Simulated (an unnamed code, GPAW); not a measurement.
## Polarisability and absorbance of two-dimensional HfS2 (model structure)

Wanted: the polarisability per area and the absorbance of a HfS2 (model structure) sheet. The cell was made here by substitution or stacking, whether or not such a phase is known. The cell is first relaxed with the unnamed code.

Main program and level: GPAW 26.7.0; DFT, RPBE, plane-wave PAW (GPAW data sets), scalar-relativistic, RPA, optical limit.

Most raw output is cut from this account.

## Step 1: Set-up

The cell holds 3 atoms: 1 Hf and 2 S. Its edges and angles: a = 3.549 Å, b = 3.549 Å, c = 29.615 Å, α = 90.0°, β = 90.0°, γ = 60.0°. All Ti replaced by Hf in a single layer of TiS2. Vacuum lies along c. The height across the vacuum is the one that the program set for its solve, not the one typed.

As a file:

```cif
data_structure
_symmetry_space_group_name_H-M 'P 1'
_symmetry_Int_Tables_number 1
_cell_length_a 3.5495
_cell_length_b 3.5495
_cell_length_c 29.6148
_cell_angle_alpha 90.000
_cell_angle_beta 90.000
_cell_angle_gamma 59.997
_cell_volume 323.11
loop_
_atom_site_label
_atom_site_type_symbol
_atom_site_fract_x
_atom_site_fract_y
_atom_site_fract_z
_atom_site_occupancy
Hf1 Hf 0.00000 0.00000 0.31755 1
S2 S 0.33278 0.33279 0.36658 1
S3 S 0.66604 0.66604 0.26841 1
```

## Step 2: Relaxation

Spectra hang on bond lengths, so the cell is first brought to its minimum.

This step: DFT, RPBE, plane-wave PAW, default files, scalar-relativistic, relaxation (unnamed code).

Contents of input.yaml:

```yaml
crystal:
  lattice:
    - [3.5494547569, 1.8e-09, 0.0]
    - [1.77486281, 3.0738397936, 0.0]
    - [0.0, 0.0, 18.80506101]
  atoms:
    - { symbol: Hf, position: [0.0, 0.0, 0.50008804] }
    - { symbol: S, position: [0.33278501, 0.33278501, 0.57730387] }
    - { symbol: S, position: [0.66604039, 0.66604039, 0.42269613] }
  periodic: [true, true, false]
kpoints:
  mp_grid: { grid: [7, 7, 1] }
scf:
  occupations: { method: fermi_dirac, width: 0.05 }
hamiltonian:
  xc: rpbe
output:
  forces: true
  stress: true
relax:
  f_tol: 0.02
  max_steps: 50
  cell: {}
```

The run is started by

```sh
dft run input.yaml --threads 1 --pin off --max-ram 4096MiB --backend cpu --events-out ev --progress --plain --runs-dir out
```

Wall time 57 s (1 thread of Arm Neoverse V1, shared host); peak memory 0.48 GiB.

With the open boundary the program solves in a cell lengthened to 29.6 Å along the normal; volumes below are of that cell.

The steps of the relaxation:

```csv
step,energy less that of the first step (eV),largest force component (eV/Å),volume (Å³)
1,0.0000,0.7200,323.11
2,-0.1329,0.3089,347.28
3,-0.1366,0.1599,353.45
4,-0.1416,0.0117,349.20
5*,-0.1426,0.0113,349.20
```

Relaxation steps marked * repeat the geometry before them on a plane-wave basis chosen anew for their cell, so energy and pressure can jump there.

Forces are held to the 2 operations that the run works with; a distortion that breaks them can't arise in this run.

```csv
cell as run,before,after,change
a (Å),3.549,3.690,+4.0 %
b (Å),3.549,3.690,+4.0 %
```

The relaxed structure:

```cif
data_structure
_symmetry_space_group_name_H-M 'P 1'
_symmetry_Int_Tables_number 1
_cell_length_a 3.6899
_cell_length_b 3.6899
_cell_length_c 29.6148
_cell_angle_alpha 90.000
_cell_angle_beta 90.000
_cell_angle_gamma 60.000
_cell_volume 349.20
loop_
_atom_site_label
_atom_site_type_symbol
_atom_site_fract_x
_atom_site_fract_y
_atom_site_fract_z
_atom_site_occupancy
Hf1 Hf 0.99970 0.99970 0.31751 1
S2 S 0.33290 0.33290 0.36632 1
S3 S 0.66623 0.66623 0.26870 1
```

The relaxation ends with a largest force component of 0.011 eV/Å.

## Step 3: Ground state

The self-consistent density comes first; it also tells whether there is a gap, which decides the occupations and the need for a Drude term.

This step: DFT, RPBE, plane-wave PAW (GPAW data sets), scalar-relativistic, ground state (GPAW 26.7.0).

The cell differs from the one that the last finished run ended in (c 29.615 → 18.805 Å).

Contents of gs.py:

```python
from ase import Atoms
from ase.dft.bandgap import bandgap
from gpaw import GPAW, PW, FermiDirac

atoms = Atoms(['Hf', 'S', 'S'],
              cell=[[3.689900151085, -0.000081285413, 0.000000000000],
                    [1.845020470776, 3.195506625561, 0.000000000000],
                    [0.000000000000, 0.000000000000, 18.805061010000]],
              scaled_positions=[[0.999700267300, 0.999700267300, 0.500000000000],
                                [0.333033600633, 0.333033600633, 0.576866898300],
                                [0.666366933967, 0.666366933967, 0.423133101700]],
              pbc=[True, True, False])
atoms.calc = GPAW(mode=PW(400), xc='RPBE', kpts={'size': (7, 7, 1), 'gamma': True},
                  occupations=FermiDirac(0.05), maxiter=150, txt='gs.txt')
print('energy (eV)', atoms.get_potential_energy())
print('Fermi level (eV)', atoms.calc.get_fermi_level())
print('valence electrons', atoms.calc.get_number_of_electrons())
print('gap (eV)', bandgap(atoms.calc, output=None)[0])
print('direct gap (eV)', bandgap(atoms.calc, direct=True, output=None)[0])
atoms.calc.write('gs.gpw')
```

The run is started by

```sh
OMP_NUM_THREADS=1 python gs.py
```

This step gave:

| Quantity | Value |
| --- | --- |
| energy | -19.49 eV |
| Fermi energy | -2.186 eV |
| gap on the k-mesh | 1.491 eV |
| direct gap on the mesh | 2.151 eV |
| electrons | 24 |

There is a gap, 1.49 eV on this mesh (points off the mesh can give less), so no carriers' term is needed.

## Step 4: Bands for the response

The response needs many more empty bands than the density does.

This step: DFT, RPBE, plane-wave PAW (GPAW data sets), scalar-relativistic, bands at fixed density (GPAW 26.7.0).

Contents of nscf.py:

```python
from ase.dft.bandgap import bandgap
from gpaw import GPAW, FermiDirac

calc = GPAW('gs.gpw').fixed_density(kpts={'size': (20, 20, 1), 'gamma': True}, nbands=55, convergence={'bands': 49},
                                    occupations=FermiDirac(0.001), txt='nscf.txt')
print('gap (eV)', bandgap(calc, output=None)[0])
print('direct gap (eV)', bandgap(calc, direct=True, output=None)[0])
print('top band over the Fermi level (eV)', min(calc.get_eigenvalues(kpt=k)[48] for k in range(len(calc.get_ibz_k_points()))) - calc.get_fermi_level())
calc.write('full.gpw', mode='all')
```

The run is started by

```sh
OMP_NUM_THREADS=1 python nscf.py
```

This step gave:

```
gap on the k-mesh : 1.460 eV
```

## Step 5: Dielectric function, RPA

Transitions between filled and empty bands, summed over the zone, give the optical response, so mesh, band count and broadening shape it.

The induced potential is part of this response.

This step: DFT, RPBE, plane-wave PAW (GPAW data sets), scalar-relativistic, RPA, optical limit (GPAW 26.7.0).

Contents of df.py:

```python
from gpaw.response.df import DielectricFunction

df = DielectricFunction('full.gpw', frequencies={'type': 'nonlinear', 'domega0': 0.03, 'omega2': 8},
                        ecut=30,
                        eta=0.2,
                        nbands=49,
                        truncation='2D',
                        txt='df.txt')
for direction in ['x', 'y', 'z']:
    df.get_polarizability(xc='RPA', direction=direction, filename=f'df_{direction}.csv')
```

The run is started by

```sh
OMP_NUM_THREADS=1 python df.py
```

Read-outs, printed or worked out from the files:

| Property | Result |
| --- | --- |
| static polarisability along x | 3.362 Å |
| strongest absorbance peak | 6.219 eV |
| peak absorbance | 13.12 % |

Some rows of df_x.csv (energy; Re and Im without local fields; Re and Im with them):

```text
0.000000, 3.810962, 0.000000, 3.362015, 0.000000
0.460735, 3.876081, 0.059346, 3.416986, 0.050027
0.943989, 4.109660, 0.146721, 3.613517, 0.122988
1.451455, 4.662091, 0.341246, 4.074449, 0.282206
1.984998, 6.087445, 1.248864, 5.246979, 0.996579
2.546682, 5.426726, 6.509621, 5.108942, 5.272622
3.138794, 0.293527, 3.519256, 0.391955, 3.232006
3.763875, 1.095864, 1.671066, 0.995040, 1.514824
4.424758, 2.119942, 1.886143, 1.899604, 1.677116
5.124608, 2.852292, 3.258682, 2.589452, 2.778472
5.866977, 1.044302, 4.014469, 1.196400, 3.480657
6.655862, -0.235379, 3.375256, -0.047231, 3.181519
7.495775, -0.859621, 2.180111, -0.842229, 2.149594
8.391833, -0.569246, 1.824072, -0.664321, 1.702666
9.349861, -0.654187, 1.735193, -0.760166, 1.481926
10.376517, -1.044360, 1.249438, -1.044896, 0.996228
11.479449, -0.644349, 0.938492, -0.630184, 0.572419
12.667487, -0.655193, 0.927259, -0.422071, 0.626371
13.950874, -0.895760, 0.784901, -0.442043, 0.683282
15.341572, -0.829229, 0.502714, -0.481835, 0.592631
16.853625, -0.674530, 0.264694, -0.444075, 0.350177
```

Values under the direct gap are tails of Lorentzian lines. The absorbance of the free sheet, E ∥ x or y by photon energy; read off at these points:

photon energy (eV), absorbance of the free sheet, E ∥ x or y (%) and a bar:
```
     0.00        0.0 
     0.50        0.0 
     1.00        0.1 
     1.50        0.3 #
     2.00        1.3 ###
     2.50        7.1 ################
     2.78        9.9 #######################
     3.00        7.3 #################
     3.50        4.4 ##########
     4.00        3.5 ########
     4.50        4.7 ###########
     5.00        6.8 ###############
     5.50       10.6 ########################
     6.00       12.0 ###########################
     6.23       13.1 ##############################
     6.50       11.7 ###########################
     7.00       12.0 ############################
     7.50        9.3 #####################
     8.00        8.8 ####################
     8.50        8.4 ###################
     9.00        8.6 ####################
     9.50        8.4 ###################
    10.00        7.7 ##################
    10.50        5.8 #############
    11.00        4.8 ###########
    11.50        4.0 #########
    12.00        4.4 ##########
    12.50        4.9 ###########
    13.00        5.1 ############
    13.50        5.7 #############
    14.00        5.7 #############
    14.50        5.2 ############
    15.00        5.3 ############
    15.50        5.3 ############
    16.00        4.8 ###########
    16.50        3.9 #########
    17.00        3.6 ########
```

The Im polarisability per area has structure finer than the step of the table below, so its rows give means over 0.5 eV, whole bins alone (the curve runs from 0 to 17.4 eV). Peaks (eV: height): E ∥ x or y 2.74: 6.26, 6.18: 3.83; E ∥ z 12.10: 0.255.

Values under the direct gap are tails of Lorentzian lines. The Im polarisability per area by photon energy; means over each step:

```csv
photon energy (eV),E ∥ x or y (Å),E ∥ z (Å)
0.5,0.0558,2.8e-4
1.0,0.138,5.8e-4
1.5,0.325,9.2e-4
2.0,1.20,0.00141
2.5,4.65,0.00265
3.0,4.40,0.00434
3.5,2.16,0.00682
4.0,1.46,0.0119
4.5,1.67,0.0120
5.0,2.35,0.0116
5.5,3.36,0.0185
6.0,3.61,0.0376
6.5,3.34,0.0542
7.0,3.01,0.0461
7.5,2.21,0.0425
8.0,1.92,0.0495
8.5,1.73,0.0657
9.0,1.66,0.0644
9.5,1.51,0.0706
10.0,1.31,0.0856
10.5,0.943,0.129
11.0,0.721,0.143
11.5,0.586,0.186
12.0,0.608,0.244
12.5,0.646,0.207
13.0,0.659,0.207
13.5,0.697,0.211
14.0,0.671,0.186
14.5,0.604,0.194
15.0,0.588,0.267
15.5,0.563,0.290
16.0,0.487,0.312
16.5,0.390,0.365
17.0,0.349,0.399
```

Table of Re polarisability per area by photon energy:

```csv
photon energy (eV),E ∥ x or y (Å),E ∥ z (Å)
0,3.36,0.333
1,3.65,0.334
2,5.30,0.339
3,0.156,0.347
4,1.32,0.356
5,2.62,0.369
6,1.03,0.399
7,-0.675,0.376
8,-0.770,0.407
9,-0.791,0.421
10,-0.950,0.467
11,-0.838,0.473
12,-0.452,0.451
13,-0.350,0.430
14,-0.451,0.423
15,-0.438,0.523
16,-0.522,0.511
17,-0.417,0.485
```

## Step 6: Summary of results

| Quantity | Value |
| --- | --- |
| static polarisability along x | 3.36 Å |
| strongest absorbance peak | 6.22 eV |
| peak absorbance | 13.1 % |

In words: At this level (RPBE, RPA) the HfS2 sheet has a static in-plane polarisability of 3.36 Å and absorbs 3.4 % of green light at normal incidence. In the base run the highest peak of the absorbance is 13.1 % of normally incident light, at 6.22 eV (E ∥ x, up to 17 eV). On the mesh the gap is 1.46 eV and the least direct gap 2.15 eV, so on this mesh the band edges lie at different points. Excitons and phonon-assisted transitions are missing; RPBE gaps are as a rule too small, which pulls the onset down and the polarisability up. Spin-orbit coupling is left out although heavy atoms are present. The sum runs over mesh points, so small or evenly spaced maxima can still be ripples of the mesh. The curves end at 17 eV, about where the summed bands run out. GPAW gives the polarisability directly, with the Coulomb interaction cut off across the sheet. In this version of GPAW the matrix elements of the optical limit are incomplete, which can lower ε − 1 by up to a tenth where first-row anions or d states rule, and shift it by more in d metals.

[Machine, clock and banner lines and Python warnings are left out of the logs.]

[Logs are printed without paths, hosts, clocks, repeated set-up lines and the standing remarks that a program may print on its own settings, such as how far it seeks lower states.]

[Hosts, paths, dates, database ids (printed as entryN), source tags and the programs' standing remarks are cut or masked in the printed files.]
